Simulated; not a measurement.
# Optical response of CsS3Br (model structure)

Wanted: where CsS3Br (model structure) starts to absorb, how strongly, and its refractive index. The structure is a model built here, which may or may not match a known phase. It was built so: All Cl replaced by Br and O replaced by S in the R3m structure of CsClO3.

Main program and level: unnamed code; DFT, PBE, plane-wave PAW, default files, scalar-relativistic, independent-particle optical response without local fields.

### 1. The structure

Symmetry: R3m, No. 160, trigonal system. Conventional cell: a = 7.859 Å, b = 7.859 Å, c = 10.097 Å, α = 90.00°, β = 90.00°, γ = 120.00°. Nearest to Cs lie 12 S at 3.94 to 4.36 Å and 4 Br at 4.70 to 4.73 Å. Nearest to Br lie 3 S at 1.82 Å and 4 Cs at 4.70 to 4.73 Å. Nearest to S lie 1 Br at 1.82 Å and 4 Cs at 3.94 to 4.36 Å. All Cl replaced by Br and O replaced by S in the R3m structure of CsClO3. Farther neighbours and most contacts between anions are not listed.

### 2. Relaxation

The structure was built or cut out here, so it is relaxed before any spectrum is computed.

This step: DFT, PBE, plane-wave PAW, default files, scalar-relativistic, relaxation.

Input file input.yaml:

```yaml
crystal:
  lattice:
    - [3.92938603, 2.26863208, 3.3658315]
    - [-3.92938603, 2.26863208, 3.3658315]
    - [0.0, -4.53726416, 3.3658315]
  atoms:
    - { symbol: Cs, position: [0.0, 0.0, 0.0] }
    - { symbol: Br, position: [0.4652, 0.4652, 0.4652] }
    - { symbol: S, position: [0.1505, 0.5216, 0.5216] }
    - { symbol: S, position: [0.5216, 0.5216, 0.1505] }
    - { symbol: S, position: [0.5216, 0.1505, 0.5216] }
kpoints:
  mp_grid: { grid: [4, 4, 4] }
scf:
  occupations: { method: fermi_dirac, width: 0.05 }
hamiltonian:
  xc: pbe
  pseudopotentials: { kind: paw }
output:
  forces: true
  stress: true
relax:
  f_tol: 0.02
  max_steps: 50
  cell: {}
```

Started as:

```
$ dft run input.yaml --threads 2 --pin off --max-ram 5120MiB --backend cpu --events-out ev --progress --plain --runs-dir out
```

Numbers of over 12 decimals in the logs are rounded to 6 here.

Log:

```text
Engine: dft, aarch64-unknown-linux-gnu
Pseudopotentials: kind: paw
Pseudopotential: Cs, paw, valence charge 9, recommended cutoff 420 eV (normal), Cs.paw
Pseudopotential: Br, paw, valence charge 7, recommended cutoff 420 eV (normal), Br.paw
Pseudopotential: S, paw, valence charge 6, recommended cutoff 420 eV (normal), S.paw
Functional definition: PBE
  parameter kappa = 0.804
  parameter beta = 0.066725
  exchange = pbe_x(kappa = kappa, mu = beta*pi^2/3)
  correlation = pbe_c(beta = beta)
Crystal: 5 atoms, lattice volume = 180.025 Å³
Basis set: ecut = 420 eV, 3557 PW (Γ), exchange–correlation on 80×80×80 points (8 copies of the dense FFT grid, shifted against one another)
Bands: 22, of which v1, the nominal top of the filled ones, is band 17 counted from 1 (16 counted from 0)
Symmetry: 6 space group operations
Space group: R3m (ITA 160), of the structure as read, at distance tolerance 5.6e-5 Å
k-points: 13 of 64 (time reversal used)
Non-local potential: Cs, projectors of the file, l = 0: 3, l = 1: 2, l = 2: 2, l = 3: 2
Non-local potential: Br, projectors of the file, l = 0: 2, l = 1: 2, l = 2: 2
Non-local potential: S, projectors of the file, l = 0: 2, l = 1: 2, l = 2: 2
PAW form: soft (Blöchl's): semilocal exchange-correlation on the pseudo side does not see the compensation charge
PAW one-centre angular grid: Cs, 194 points (default); XC on 64 Gauss nodes
PAW one-centre angular grid: Br, 110 points (default); XC on 64 Gauss nodes
PAW one-centre angular grid: S, 110 points (default); XC on 64 Gauss nodes
Initial density: superposition of atomic densities (neutral atoms: chi_scale 0, normalization atom), corrected by the library's trained network
Initial wavefunctions: pseudopotential atomic-orbital guess
Functional: x = pbe(κ = 0.804, μ = 0.219515), c = pbe(β = 0.066725)
SCF iter   1: F=—  HF=-11153.343878 eV  |F-HF|=—  |Δ(HF+E_count)|=         —  Δρ=3.26e-3  dr2=2.45e-2  ethr=1.77e-3  ⟨swp⟩=8.5  Hψ=1975  notcnv=0
preconditioner: auto → Resta (q_TF=auto, 2.067 Å⁻¹)  ε∞=3.1  [insulator: Δε(μ)=2.577 eV  Ē_g=10.397 eV  σ=0.050 eV  W_gap=1.00  n_scr=26 (ndim 8)  ℏωp=15.2 eV  f_vac=0.078  D(μ)=0.00/eV (n_scr^D=0)  ε∞_Penn≈3.1]
SCF iter   2: F=—  HF=-11153.332390 eV  |F-HF|=—  |Δ(HF+E_count)|=   1.15e-2  Δρ=1.58e-3  dr2=4.93e-3  ethr=7.21e-5  ⟨swp⟩=2.0  Hψ=630  notcnv=0  defer=6
SCF iter   3: F=—  HF=-11153.332230 eV  |F-HF|=—  |Δ(HF+E_count)|=   1.60e-4  Δρ=6.98e-4  dr2=1.06e-3  ethr=1.45e-5  ⟨swp⟩=2.1  Hψ=495  notcnv=0  defer=6
SCF iter   4: F=—  HF=-11153.332833 eV  |F-HF|=—  |Δ(HF+E_count)|=   6.03e-4  Δρ=1.45e-4  dr2=6.71e-5  ethr=3.13e-6  ⟨swp⟩=2.0  Hψ=431  notcnv=0  defer=6
SCF iter   5: F=—  HF=-11153.333061 eV  |F-HF|=—  |Δ(HF+E_count)|=   2.28e-4  Δρ=3.35e-5  dr2=4.40e-6  ethr=1.97e-7  ⟨swp⟩=2.0  Hψ=443  notcnv=0  defer=6
SCF iter   6: F=—  HF=-11153.333065 eV  |F-HF|=—  |Δ(HF+E_count)|=   3.36e-6  Δρ=1.32e-5  dr2=5.24e-7  ethr=1.30e-8  ⟨swp⟩=2.0  Hψ=469  notcnv=0  defer=6
SCF iter   7: F=-11153.333065 eV  HF=-11153.333065 eV  |F-HF|=3.38e-8  |Δ(HF+E_count)|=   2.10e-7  Δρ=3.62e-6  dr2=3.35e-8  ethr=2.94e-10  ⟨swp⟩=6.0  Hψ=1258  notcnv=0
SCF 1 converged in 7 iterations: F = -11153.333065 eV  dr2 = 3.35e-8
  greatest PAW one-centre occupation: 0.925 electrons in one spin orbital (limit 2), on the Cs atom at site 0 (counted from 0), in its partial waves of l = 0
relax step   1: F+E_penalty+E_count = -11153.33306475 eV  Δ(F+E_penalty+E_count) = +0.000e0 eV  max|allowed force component| = 1.357e1 eV/Å  Δτ_max = 0.0000 Å  P = +21.085 GPa  Ω = 180.025 Å³  (7 SCF iters, dr2 threshold 1.00e-7 eV, accepted)
Crystal: 5 atoms, lattice volume = 184.776 Å³
Basis set: ecut = 420 eV, 3617 PW (Γ), exchange–correlation on 80×80×80 points (8 copies of the dense FFT grid, shifted against one another)
Initial density: handed on by an earlier stage of this run
Initial wavefunctions: those handed on with the density
iter 1 solved again at ethr=2.41e-3 eV; its pass at ethr=3.10e-3 eV (dr2=8.18e-1 eV) is discarded
SCF iter   1: F=—  HF=-11158.717520 eV  |F-HF|=—  |Δ(HF+E_count)|=         —  Δρ=1.88e-2  dr2=8.09e-1  ethr=2.41e-3  ⟨swp⟩=1.0  Hψ=2090  notcnv=0
preconditioner: auto → Resta (q_TF=auto, 2.058 Å⁻¹)  ε∞=3.7  [insulator: Δε(μ)=1.226 eV  Ē_g=9.187 eV  σ=0.050 eV  W_gap=1.00  n_scr=26 (ndim 8)  ℏωp=15.0 eV  f_vac=0.052  D(μ)=0.00/eV (n_scr^D=0)  ε∞_Penn≈3.7]
SCF iter   2: F=—  HF=-11158.485096 eV  |F-HF|=—  |Δ(HF+E_count)|=   2.32e-1  Δρ=7.75e-3  dr2=9.06e-2  ethr=2.38e-3  ⟨swp⟩=2.1  Hψ=410  notcnv=0
SCF iter   3: F=—  HF=-11158.462141 eV  |F-HF|=—  |Δ(HF+E_count)|=   2.30e-2  Δρ=1.97e-3  dr2=6.77e-3  ethr=2.66e-4  ⟨swp⟩=3.9  Hψ=677  notcnv=0  defer=5
SCF iter   4: F=—  HF=-11158.461753 eV  |F-HF|=—  |Δ(HF+E_count)|=   3.89e-4  Δρ=4.70e-4  dr2=6.72e-4  ethr=1.99e-5  ⟨swp⟩=2.5  Hψ=467  notcnv=0  defer=5
SCF iter   5: F=—  HF=-11158.461870 eV  |F-HF|=—  |Δ(HF+E_count)|=   1.17e-4  Δρ=1.29e-4  dr2=6.76e-5  ethr=1.98e-6  ⟨swp⟩=2.6  Hψ=506  notcnv=0  defer=5
SCF iter   6: F=—  HF=-11158.461822 eV  |F-HF|=—  |Δ(HF+E_count)|=   4.79e-5  Δρ=3.57e-5  dr2=4.07e-6  ethr=1.99e-7  ⟨swp⟩=2.2  Hψ=406  notcnv=0  defer=5
SCF iter   7: F=-11158.461826 eV  HF=-11158.461826 eV  |F-HF|=2.53e-7  |Δ(HF+E_count)|=   3.63e-6  Δρ=9.21e-6  dr2=2.34e-7  ethr=1.47e-9  ⟨swp⟩=5.7  Hψ=1229  notcnv=0
SCF 2 converged in 7 iterations: F = -11158.461826 eV  dr2 = 2.34e-7
relax step   2: F+E_penalty+E_count = -11158.46182599 eV  Δ(F+E_penalty+E_count) = -5.129e0 eV  max|allowed force component| = 2.245e0 eV/Å  Δτ_max = 0.1930 Å  P = +3.610 GPa  Ω = 184.776 Å³  energy of the carried Pulay correction = -1.595e-4 eV  (7 SCF iters, dr2 threshold 5.00e-7 eV, accepted)
Crystal: 5 atoms, lattice volume = 188.444 Å³
Basis set: ecut = 420 eV, 3683 PW (Γ), exchange–correlation on 80×80×80 points (8 copies of the dense FFT grid, shifted against one another)
iter 1 solved again at ethr=1.72e-3 eV; its pass at ethr=3.10e-3 eV (dr2=5.85e-1 eV) is discarded
SCF iter   1: F=—  HF=-11158.997736 eV  |F-HF|=—  |Δ(HF+E_count)|=         —  Δρ=1.62e-2  dr2=5.86e-1  ethr=1.72e-3  ⟨swp⟩=1.0  Hψ=1838  notcnv=0
preconditioner: auto → Resta (q_TF=auto, 2.051 Å⁻¹)  ε∞=3.7  [insulator: Δε(μ)=0.864 eV  Ē_g=8.943 eV  σ=0.050 eV  W_gap=1.00  n_scr=26 (ndim 8)  ℏωp=14.8 eV  f_vac=0.040  D(μ)=0.00/eV (n_scr^D=0)  ε∞_Penn≈3.7]
SCF iter   2: F=—  HF=-11158.827665 eV  |F-HF|=—  |Δ(HF+E_count)|=   1.70e-1  Δρ=7.31e-3  dr2=1.20e-1  ethr=1.72e-3  ⟨swp⟩=2.0  Hψ=416  notcnv=0
SCF iter   3: F=—  HF=-11158.786304 eV  |F-HF|=—  |Δ(HF+E_count)|=   4.14e-2  Δρ=1.26e-3  dr2=5.54e-3  ethr=3.52e-4  ⟨swp⟩=2.5  Hψ=552  notcnv=0
[...]
relax step  17: F+E_penalty+E_count = -11161.41134331 eV  Δ(F+E_penalty+E_count) = -4.536e-1 eV  max|allowed force component| = 6.616e-1 eV/Å  Δτ_max = 0.0365 Å  P = +0.066 GPa  Ω = 194.794 Å³  energy of the carried Pulay correction = -4.826e-4 eV  (7 SCF iters, dr2 threshold 5.00e-7 eV, accepted)
relax step  18: F+E_penalty+E_count = -11161.52263050 eV  Δ(F+E_penalty+E_count) = -1.113e-1 eV  max|allowed force component| = 8.706e-1 eV/Å  Δτ_max = 0.1112 Å  P = +1.076 GPa  Ω = 201.808 Å³  energy of the carried Pulay correction = -6.988e-4 eV  (7 SCF iters, dr2 threshold 5.00e-7 eV, accepted)
relax step  19: F+E_penalty+E_count = -11161.63100755 eV  Δ(F+E_penalty+E_count) = -1.084e-1 eV  max|allowed force component| = 3.644e-1 eV/Å  Δτ_max = 0.2000 Å  P = +0.314 GPa  Ω = 204.370 Å³  energy of the carried Pulay correction = -7.759e-4 eV  (7 SCF iters, dr2 threshold 5.00e-7 eV, accepted)
relax step  20: F+E_penalty+E_count = -11161.70111882 eV  Δ(F+E_penalty+E_count) = -7.011e-2 eV  max|allowed force component| = 1.530e-1 eV/Å  Δτ_max = 0.2000 Å  P = +0.110 GPa  Ω = 199.172 Å³  energy of the carried Pulay correction = -6.185e-4 eV  (7 SCF iters, dr2 threshold 5.00e-7 eV, accepted)
relax step  21: F+E_penalty+E_count = -11161.75736551 eV  Δ(F+E_penalty+E_count) = -5.625e-2 eV  max|allowed force component| = 1.401e-1 eV/Å  Δτ_max = 0.1947 Å  P = -0.171 GPa  Ω = 196.482 Å³  energy of the carried Pulay correction = -5.354e-4 eV  (6 SCF iters, dr2 threshold 5.00e-7 eV, accepted)
relax step  22: F+E_penalty+E_count = -11161.81530448 eV  Δ(F+E_penalty+E_count) = -5.794e-2 eV  max|allowed force component| = 1.276e-1 eV/Å  Δτ_max = 0.1948 Å  P = -0.201 GPa  Ω = 192.645 Å³  energy of the carried Pulay correction = -4.148e-4 eV  (6 SCF iters, dr2 threshold 5.00e-7 eV, accepted)
relax step  23: F+E_penalty+E_count = -11161.82361188 eV  Δ(F+E_penalty+E_count) = -8.307e-3 eV  max|allowed force component| = 2.717e-1 eV/Å  Δτ_max = 0.1919 Å  P = +0.211 GPa  Ω = 186.873 Å³  energy of the carried Pulay correction = -2.286e-4 eV  (6 SCF iters, dr2 threshold 5.00e-7 eV, accepted)
relax step  24: F+E_penalty+E_count = -11161.84028357 eV  Δ(F+E_penalty+E_count) = -1.667e-2 eV  max|allowed force component| = 5.171e-2 eV/Å  Δτ_max = 0.1516 Å  P = -0.064 GPa  Ω = 189.977 Å³  energy of the carried Pulay correction = -3.295e-4 eV  (6 SCF iters, dr2 threshold 5.00e-7 eV, accepted)
relax step  25: F+E_penalty+E_count = -11161.84780700 eV  Δ(F+E_penalty+E_count) = -7.523e-3 eV  max|allowed force component| = 1.059e-1 eV/Å  Δτ_max = 0.0261 Å  P = -0.172 GPa  Ω = 188.592 Å³  energy of the carried Pulay correction = -2.847e-4 eV  (5 SCF iters, dr2 threshold 5.00e-7 eV, accepted)
relax step  26: F+E_penalty+E_count = -11161.85178447 eV  Δ(F+E_penalty+E_count) = -3.977e-3 eV  max|allowed force component| = 9.837e-2 eV/Å  Δτ_max = 0.0818 Å  P = +0.106 GPa  Ω = 185.395 Å³  energy of the carried Pulay correction = -1.800e-4 eV  (6 SCF iters, dr2 threshold 5.00e-7 eV, accepted)
relax step  27: F+E_penalty+E_count = -11161.85567556 eV  Δ(F+E_penalty+E_count) = -3.891e-3 eV  max|allowed force component| = 8.956e-3 eV/Å  Δτ_max = 0.0506 Å  P = +0.023 GPa  Ω = 185.081 Å³  energy of the carried Pulay correction = -1.696e-4 eV  (5 SCF iters, dr2 threshold 5.00e-7 eV, accepted)
relax step  28: F+E_penalty+E_count = -11161.85578528 eV  Δ(F+E_penalty+E_count) = -1.097e-4 eV  max|allowed force component| = 2.397e-3 eV/Å  Δτ_max = 0.0090 Å  P = +0.015 GPa  Ω = 185.147 Å³  energy of the carried Pulay correction = -1.718e-4 eV  (7 SCF iters, accepted)
Initial wavefunctions: pseudopotential atomic-orbital guess (no wavefunctions were taken with the density)
iter 1 solved again at ethr=3.45e-7 eV; its pass at ethr=3.10e-3 eV (dr2=1.17e-4 eV) is discarded
SCF iter   1: F=—  HF=-11161.856173 eV  |F-HF|=—  |Δ(HF+E_count)|=         —  Δρ=5.00e-5  dr2=4.54e-7  ethr=3.45e-7  ⟨swp⟩=3.1  Hψ=2525  notcnv=0
preconditioner: auto → Resta (q_TF=auto, 2.057 Å⁻¹)  ε∞=3.8  [insulator: Δε(μ)=1.568 eV  Ē_g=8.857 eV  σ=0.050 eV  W_gap=1.00  n_scr=26 (ndim 8)  ℏωp=14.9 eV  f_vac=0.060  D(μ)=0.00/eV (n_scr^D=0)  ε∞_Penn≈3.8]
SCF iter   2: F=—  HF=-11161.856432 eV  |F-HF|=—  |Δ(HF+E_count)|=   2.59e-4  Δρ=2.64e-5  dr2=1.27e-7  ethr=1.34e-9  ⟨swp⟩=2.2  Hψ=508  notcnv=0
SCF iter   3: F=—  HF=-11161.856434 eV  |F-HF|=—  |Δ(HF+E_count)|=   2.01e-6  Δρ=1.81e-6  dr2=4.48e-9  ethr=3.72e-10  ⟨swp⟩=2.0  Hψ=498  notcnv=0
SCF iter   4: F=—  HF=-11161.856434 eV  |F-HF|=—  |Δ(HF+E_count)|=  9.71e-10  Δρ=5.94e-7  dr2=4.71e-10  ethr=1.32e-11  ⟨swp⟩=2.5  Hψ=484  notcnv=0
SCF iter   5: F=-11161.856434 eV  HF=-11161.856434 eV  |F-HF|=3.64e-12  |Δ(HF+E_count)|=  6.18e-11  Δρ=1.16e-7  dr2=2.61e-11  ethr=1.00e-12  ⟨swp⟩=5.4  Hψ=1213  notcnv=0
SCF 29 converged in 5 iterations: F = -11161.856434 eV  dr2 = 2.61e-11
relax step  29: F+E_penalty+E_count = -11161.85643417 eV  Δ(F+E_penalty+E_count) = -6.489e-4 eV  max|allowed force component| = 2.399e-3 eV/Å  Δτ_max = 0.0000 Å  P = +0.021 GPa  Ω = 185.147 Å³  stress off target by 3.50e-2 GPa  SCF on the basis re-selected at this cell (its energy is not comparable with the rows above)  (5 SCF iters)
basis re-selected at this cell: Δ(F+E_penalty+E_count) = -6.489e-4 eV, ΔP = +0.006 GPa vs the last step (what re-selecting the basis moved, of the pressure what is left beyond the Pulay correction that the steps carried, after the strain that the cell walked since its last selection, with what the two solves' SCF thresholds leave and, on support functions, any second-order correction that the steps lacked; it is no m [...]
SCF converged after 5 iterations
Free energy (F): -11161.856434 eV
Harris-Foulkes:  -11161.856434 eV  (|F-HF|=3.64e-12)
Internal energy: -11161.856434 eV  (E = F + TS)
E sigma→0 (E₀):  -11161.856434 eV
Entropy (-TS):   -0.000000 eV (-0.000 meV/atom)
Fermi energy:    2.831850 eV
--- Per-component energies (eV) ---
  E_band       = -158.897831
  E_kinetic    = 590.607793
  E_local      = -1138.896531  (includes V_loc(G=0)·N_el)
  E_nonlocal   = 187.552724
  E_hartree    = 368.685899
  E_xc         = -727.346657
  E_vxc        = -488.358236  (∫ρ·V_xc dr)
  E_paw        = -9113.972296  (= ΣΔE_a)
  E_vpaw       = -47.175399  (= ΣTr[D̂ρ^β])
  E_aug_tail   = 0.000003  (compensation charges beyond the density's cutoff)
  E_ewald      = -1328.487370
  E_smearing   = -0.000000  (= −TS)
  E_closure    = -0.000000  (closes the sum)
  Σ components = -11161.856434   (vs F -11161.856434, Δ=0.00e0)
--- Forces (eV/Å), atoms counted from 1 ---
  atom   1  Cs     0.00000000     0.00000000     0.00239880
  atom   2  Br     0.00000000    -0.00000000     0.00134286
  atom   3  S     -0.00024553    -0.00014176    -0.00124724
  atom   4  S     -0.00000000     0.00028352    -0.00124724
  atom   5  S      0.00024553    -0.00014176    -0.00124724
  max |Σ_I F_I| component: 6.33e-8 eV/Å
--- Stress (GPa, compression-positive) ---
        0.014628       0.000000      -0.000000
        0.000000       0.014628      -0.000000
       -0.000000      -0.000000       0.035002
  P = ⅓ Tr σ = 0.0214 GPa (0.214 kbar)
--- Relaxed structure (28 steps of the walk, 28 accepted, 1 SCFs on fresh bases) ---
  F+E_penalty+E_count = -11161.85643417 eV   max|allowed force component| = 2.399e-3 eV/Å   (the final SCF, on the basis selected at the relaxed cell)
  cell:  # Å, volume = 185.1471 Å³
    - [3.804428, 2.196488, 3.692728]
    - [-3.804428, 2.196488, 3.692728]
    - [1.3476228161899749e-17, -4.392976, 3.692728]
  atoms:
    - { symbol: Cs, position: [0.052191, 0.052191, 0.052191] }
    - { symbol: Br, position: [0.372822, 0.372822, 0.372822] }
    - { symbol: S, position: [-0.069000, 0.651444, 0.651444] }
    - { symbol: S, position: [0.651444, 0.651444, -0.069000] }
    - { symbol: S, position: [0.651444, -0.069000, 0.651444] }
```

Run time: 59 s. Hardware: 2 threads of Arm Neoverse V2, shared host; peak memory 0.39 GiB; 1.9 min of CPU time.

The steps of the relaxation (22 of 29):

| step | energy less that of the first step (eV) | largest force component (eV/Å) | pressure (GPa) | volume (Å³) |
| --- | --- | --- | --- | --- |
| 1 | 0.0000 | 13.5729 | 21.08 | 180.02 |
| 2 | -5.1288 | 2.2449 | 3.61 | 184.78 |
| 4 | -5.5976 | 0.8129 | 0.51 | 187.35 |
| 5 | -5.7096 | 0.1042 | -0.21 | 178.59 |
| 6 | -5.7502 | 0.0907 | 0.17 | 167.24 |
| 8 | -5.7649 | 0.0868 | 0.11 | 166.09 |
| 9 | -5.7697 | 0.0522 | 0.15 | 166.50 |
| 10 | -5.7772 | 0.0189 | 0.06 | 169.37 |
| 12 | -5.8096 | 0.1920 | 0.27 | 173.14 |
| 13 | -5.8304 | 0.3280 | 0.60 | 172.65 |
| 14 | -6.1207 | 1.5912 | 0.99 | 173.21 |
| 16 | -7.6247 | 0.9046 | 4.70 | 175.25 |
| 17 | -8.0783 | 0.6616 | 0.07 | 194.79 |
| 18 | -8.1896 | 0.8706 | 1.08 | 201.81 |
| 20 | -8.3681 | 0.1530 | 0.11 | 199.17 |
| 21 | -8.4243 | 0.1401 | -0.17 | 196.48 |
| 22 | -8.4822 | 0.1276 | -0.20 | 192.64 |
| 24 | -8.5072 | 0.0517 | -0.06 | 189.98 |
| 25 | -8.5147 | 0.1059 | -0.17 | 188.59 |
| 26 | -8.5187 | 0.0984 | 0.11 | 185.39 |
| 28 | -8.5227 | 0.0024 | 0.02 | 185.15 |
| 29* | -8.5234 | 0.0024 | 0.02 | 185.15 |

Relaxation steps marked * repeat the geometry before them on a plane-wave basis chosen anew for their cell, so energy and pressure can jump there. Other such steps can lie between the rows shown.

Forces are held to the 6 operations that the run works with; a distortion that breaks them can't arise in this run.

| conventional cell, symmetrised | before | after | change |
| --- | --- | --- | --- |
| a (Å) | 7.859 | 7.609 | -3.2 % |
| b (Å) | 7.859 | 7.609 | -3.2 % |
| c (Å) | 10.097 | 11.078 | +9.7 % |
| volume (Å³/atom) | 36.00 | 37.03 | +2.8 % |

The atoms that moved most (Å, as changes of fractional coordinates times the final cell):

| atom | dx | dy | dz | length |
| --- | --- | --- | --- | --- |
| S3 | -1.329 | -0.767 | 0.148 | 1.542 |
| S5 | 1.329 | -0.767 | 0.148 | 1.542 |
| S4 | 0.000 | 1.535 | 0.148 | 1.542 |
| Br2 | 0.000 | 0.000 | -1.023 | 1.023 |
| Cs1 | 0.000 | 0.000 | 0.578 | 0.578 |

The relaxed structure:

```cif
data_structure
_symmetry_space_group_name_H-M 'P 1'
_symmetry_Int_Tables_number 1
_cell_length_a 5.7389
_cell_length_b 5.7389
_cell_length_c 5.7389
_cell_angle_alpha 83.047
_cell_angle_beta 83.047
_cell_angle_gamma 83.047
_cell_volume 185.15
loop_
_atom_site_label
_atom_site_type_symbol
_atom_site_fract_x
_atom_site_fract_y
_atom_site_fract_z
_atom_site_occupancy
Cs1 Cs 0.05219 0.05219 0.05219 1
Br2 Br 0.37282 0.37282 0.37282 1
S3 S 0.93100 0.65144 0.65144 1
S4 S 0.65144 0.65144 0.93100 1
S5 S 0.65144 0.93100 0.65144 1
```

The relaxation ends with a largest force component of 0.0024 eV/Å and a pressure of 0.02 GPa.

[end of part 1 of 3]

[Logs are printed without paths, hosts, clocks, repeated set-up lines and the standing remarks that a program may print on its own settings, such as how far it seeks lower states.]

[Hosts, paths, dates, database ids (printed as entryN), source tags and the programs' standing remarks are cut or masked in the printed files.]
